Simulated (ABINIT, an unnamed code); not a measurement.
# BaO (Fm-3m): G0W0 on several meshes in ABINIT, part 2 of 2

How does the mesh move the gap of BaO (Fm-3m)?

ABINIT 10.8.3.22 (patched build); LDA and many-body steps on it, plane waves. Known limits of the many-body steps: not at the basis limit; no spin-orbit coupling; coarse k mesh.

So far. Step 4 (4×4×4): The gap on the mesh goes from 1.80 eV to 3.09 eV, a correction of +1.29 eV. Step 5 (Empty states on the mesh, 6×6×6 mesh, 50 bands): On this mesh the gap is 1.801 eV.

The database entry behind the starting cell differs from later determinations by our own check (about 0.7 % short), so it need not match the best structure at ambient conditions.

## Step 6: Screening, 6×6×6 mesh, 46 bands, screening to 114.3 eV

This step: RPA screening on LDA, plane waves, norm-conserving pseudopotentials.

Input file run.abi:

```
acell 3*1.0 Angstrom
rprim 
  -0.000000000000 2.750000000000 2.750000000000
  2.750000000000 -0.000000000000 2.750000000000
  2.750000000000 2.750000000000 -0.000000000000
ntypat 2
znucl 56 8
natom 2
typat 1 2
xred 
  0.000000000000 0.000000000000 0.000000000000
  0.500000000000 0.500000000000 0.500000000000
pp_dirpath "pseudos"
pseudos "Ba.upf, O.upf"
ecut 36
ngkpt 6 6 6
nshiftk 1
shiftk 0 0 0
kptopt 1
chksymbreak 0
istwfk *1
occopt 1
irdwfk 1
optdriver 3
nband 46
ecuteps 4.2
inclvkb 2
awtr 1
symchi 1
indata_prefix "in"
outdata_prefix "out"
tmpdata_prefix "tmp"
```

Launch:

```console
$ abinit run.abi > log
```

Numbers of over 12 decimals in the logs are rounded to 6 here.

The program printed:

```text
.Version 10.8.3.22 of ABINIT. v10.8.2 released Aug 2026.

 Symmetries : space group Fm -3 m (#225); Bravais cF (face-center cubic)
[... echo of the input left out ...]
== DATASET  1 ==================================================================
-   mpi_nproc: 1, omp_nthreads: -1 (-1 if OMP is not activated)

--- !DatasetInfo
iteration_state: {dtset: 1, }
dimensions: {natom: 2, nkpt: 16, mband: 46, nsppol: 1, nspinor: 1, nspden: 1, mpw: 2914, }
cutoff_energies: {ecut:  36.0, pawecutdg:  -1.0, }
electrons: {nelect:   1.60000000E+01, charge:   0.00000000E+00, occopt:   1.00000000E+00, tsmear:   1.00000000E-02, }

 SCREENING: Calculation of the susceptibility and dielectric matrices

 Based on a program developped by R.W. Godby, V. Olevano, G. Onida, and L. Reining.
 Incorporated in ABINIT by V. Olevano, G.-M. Rignanese, and M. Torrent.
.Using double precision arithmetic ; gwpc =  8

[... cell and pseudopotentials left out ...]
--------------------------------------------------------------------------------

 ==== K-mesh for the wavefunctions ====
 Number of points in the irreducible wedge :    16
[... list of points left out ...]
 Together with 48 symmetry operations and time-reversal symmetry
 yields   216 points in the full Brillouin Zone.

 ==== Q-mesh for the screening function ====
 Number of points in the irreducible wedge :    16
[... list of points left out ...]
 Together with 48 symmetry operations and time-reversal symmetry
 yields   216 points in the full Brillouin Zone.

 setmesh: FFT mesh size selected  =    27x   27x   27
          total number of points  =        19683

 vcoul_init : cutoff-mode = AUXILIARY_FUNCTION
 q-points for optical limit:   1
     1)      0.000010    0.000020    0.000030

- screening: taking advantage of time-reversal symmetry
- Maximum band index for partially occupied states nbvw = 8
- Remaining bands to be divided among processors   nbcw = 38
- Number of bands treated by each node ~38

 Number of electrons calculated from density =   16.0000; Expected =   16.0000
 average of density, n =  0.057003
 r_s =    1.6119
 omega_plasma =   23.0305 [eV]

 calculating chi0 at frequencies [eV] :
  1    0.000000E+00    0.000000E+00
  2    0.000000E+00    2.303049E+01

--------------------------------------------------------------------------------
  q-point number  1        q = ( 0.000000, 0.000000, 0.000000) [r.l.u.]
--------------------------------------------------------------------------------
[... chi0 elements left out ...]
 For q-point:  0.000010 0.000020 0.000030
  dielectric constant =   4.1529
  dielectric constant without local fields =   4.6223

  Average fulfillment of the sum rule on Im[epsilon] for q-point    1 :     60.04  [%]
[... wings left out ...]
  q-point number  2        q = ( 0.166667, 0.000000, 0.000000) [r.l.u.]
--------------------------------------------------------------------------------
[... chi0 elements left out ...]
  Average fulfillment of the sum rule on Im[epsilon] for q-point    2 :     85.22  [%]

 [... 14 further q-points ...]
```

Numbers from this step:

```
ε∞ with local fields, on this mesh, along the program's q direction : 4.153
the same without local fields                                       : 4.622
plasma frequency                                                    : 23.03 eV
plane waves in the screening matrix                                 : 113
```

## Step 7: 6×6×6

This step: G0W0 on LDA, plane waves, norm-conserving pseudopotentials.

Changes to run.abi since step 6:

```diff
@@ -23,8 +23,17 @@
 irdwfk 1
-optdriver 3
+optdriver 4
 nband 46
+gwcalctyp 0
+ecutsigx 36
+symsigma 1
+nkptgw 2
+kptgw 
+  0.5000000000 0.5000000000 0.0000000000
+  0.0000000000 0.0000000000 0.0000000000
+bdgw 
+  6 10
+  6 12
 ecuteps 4.2
-inclvkb 2
-awtr 1
-symchi 1
+irdscr 1
+ppmodel 1
 indata_prefix "in"
```

Launch:

```console
$ abinit run.abi > log
```

The program printed:

```text
.Version 10.8.3.22 of ABINIT. v10.8.2 released Aug 2026.

 Symmetries : space group Fm -3 m (#225); Bravais cF (face-center cubic)
[... echo of the input left out ...]
== DATASET  1 ==================================================================
-   mpi_nproc: 1, omp_nthreads: -1 (-1 if OMP is not activated)

--- !DatasetInfo
iteration_state: {dtset: 1, }
dimensions: {natom: 2, nkpt: 16, mband: 46, nsppol: 1, nspinor: 1, nspden: 1, mpw: 2914, }
cutoff_energies: {ecut:  36.0, pawecutdg:  -1.0, }
electrons: {nelect:   1.60000000E+01, charge:   0.00000000E+00, occopt:   1.00000000E+00, tsmear:   1.00000000E-02, }

 SIGMA: Calculation of the GW corrections

 Based on a program developped by R.W. Godby, V. Olevano, G. Onida, and L. Reining.
 Incorporated in ABINIT by V. Olevano, G.-M. Rignanese, and M. Torrent.
.Using double precision arithmetic ; gwpc =  8

[... cell and pseudopotentials left out ...]
--------------------------------------------------------------------------------

 ==== K-mesh for the wavefunctions ====
 Number of points in the irreducible wedge :    16
[... list of points left out ...]
 Together with 48 symmetry operations and time-reversal symmetry
 yields   216 points in the full Brillouin Zone.

 ==== Q-mesh for screening function ====
 Number of points in the irreducible wedge :    16
[... list of points left out ...]
 Together with 48 symmetry operations and time-reversal symmetry
 yields   216 points in the full Brillouin Zone.

 vcoul_init : cutoff-mode = AUXILIARY_FUNCTION
 q-points for optical limit:   1
     1)      0.000010    0.000020    0.000030
 setmesh: FFT mesh size selected  =    40x   40x   40
          total number of points  =        64000

 Number of electrons calculated from density =   16.0000; Expected =   16.0000
[...]
number of omega for Sigma on real axis              0
 max omega for Sigma on real axis  [eV]           0.00
 zcut for avoiding poles [eV]                     0.10

 EPSILON^-1 parameters (SCR file):
 dimension of the eps^-1 matrix on file            113
 dimension of the eps^-1 matrix used               113
 number of plane-waves for wavefunctions          2891
 number of bands                                    46
 number of q-points in IBZ                          16
 number of frequencies                               2
 number of real frequencies                          1
 number of imag frequencies                          1

 matrix elements of self-energy operator (all in [eV])

 Perturbative Calculation

--- !SelfEnergy_ee
iteration_state: {dtset: 1, }
kpoint     : [   0.500,    0.500,    0.000, ]
spin       : 1
KS_gap     :    1.801
QP_gap     :    3.125
Delta_QP_KS:    1.324
data: !SigmaeeData |
     Band     E0 <VxcDFT>   SigX SigC(E0)      Z dSigC/dE  Sig(E)    E-E0       E
        6   5.226 -18.427 -23.502   4.589   0.769  -0.301 -18.801  -0.373   4.853
        7   5.226 -18.427 -23.502   4.589   0.769  -0.301 -18.801  -0.373   4.853
        8   5.446 -18.415 -23.349   4.438   0.774  -0.292 -18.799  -0.384   5.063
[...]
--- !SelfEnergy_ee
iteration_state: {dtset: 1, }
kpoint     : [   0.000,    0.000,    0.000, ]
spin       : 1
KS_gap     :    3.878
QP_gap     :    5.216
Delta_QP_KS:    1.338
data: !SigmaeeData |
     Band     E0 <VxcDFT>   SigX SigC(E0)      Z dSigC/dE  Sig(E)    E-E0       E
[...]
11  10.087 -10.116  -4.950  -3.744   0.843  -0.187  -8.918   1.199  11.285
       12  10.087 -10.116  -4.950  -3.744   0.843  -0.187  -8.918   1.199  11.285

== END DATASET(S) ==============================================================
================================================================================

 -outvars: echo values of variables after computation  --------
           etotal      0.0000000000E+00
            nband          46
             nkpt          16
          spgroup         225
 [... the other variables as echoed above ...]

 Calculation completed.
```

Numbers from this step:

```
G0W0 gap on the points computed              : 3.125 eV
starting gap on the mesh                     : 1.801 eV
k of the valence top                         : 0.5, 0.5, 0
k of the conduction bottom                   : 0.5, 0.5, 0
Z at the valence top                         : 0.774
Z at the conduction bottom                   : 0.847
least direct G0W0 gap on the computed points : 3.125 eV
```

Against G0W0 in ABINIT (4×4×4 mesh, 46 bands, screening to 114.3 eV, Godby-Needs plasmon pole), the gap moves by +0.031 eV.

## Step 8: The runs together

| run | mesh | bands | screening cutoff (eV) | DFT gap (eV) | gap on the mesh (eV) | direct (eV) | ε∞ used |
| --- | --- | --- | --- | --- | --- | --- | --- |
| 4×4×4 | 4×4×4 | 46 | 114.3 | 1.801 | 3.094 | 3.094 | 4.35 |
| 6×6×6 | 6×6×6 | 46 | 114.3 | 1.801 | 3.125 | 3.125 | 4.15 |

## Step 9: What came out

```
4×4×4        : 3.094 eV
6×6×6        : 3.125 eV
known limits : not at the basis limit; no spin-orbit coupling; coarse k mesh
```

**Reading.** 6×6×6: +0.031 eV against 4×4×4. Bands and cutoff are finite, so the gap is not at the basis limit. The miss can reach some tenths of an eV and take either sign; the mesh is an error of its own. In the G0W0 runs levels were corrected at 2 k points alone, so a gap called «on the mesh» is the least over those, and an edge elsewhere would be missed. The 4×4×4 mesh is coarse for this cell, which bears on the long-range parts of exchange and screening. The many-body steps are scalar-relativistic: spin-orbit coupling is not in them.

[Paths, hosts, dates, memory and timing lines, banners, echoed tables and standing remarks are left out of the program output.]

[Logs are printed without paths, hosts, clocks, repeated set-up lines and the standing remarks that a program may print on its own settings, such as how far it seeks lower states.]

[Runs of the session that timed out or met a known fault of the program may be left out.]

[Hosts, paths, dates, database ids (printed as entryN), source tags and the programs' standing remarks are cut or masked in the printed files.]

[G0W0 gaps are taken among the corrected bands and points alone; a level outside them can change the order at an edge.]

[Where the unnamed code stands beside ABINIT at settings called matched, ABINIT's density can come from a denser mesh and the files from another edition; pairs whose starting gaps differed by over 0.03 eV were left out, so agreement reads better than it is.]
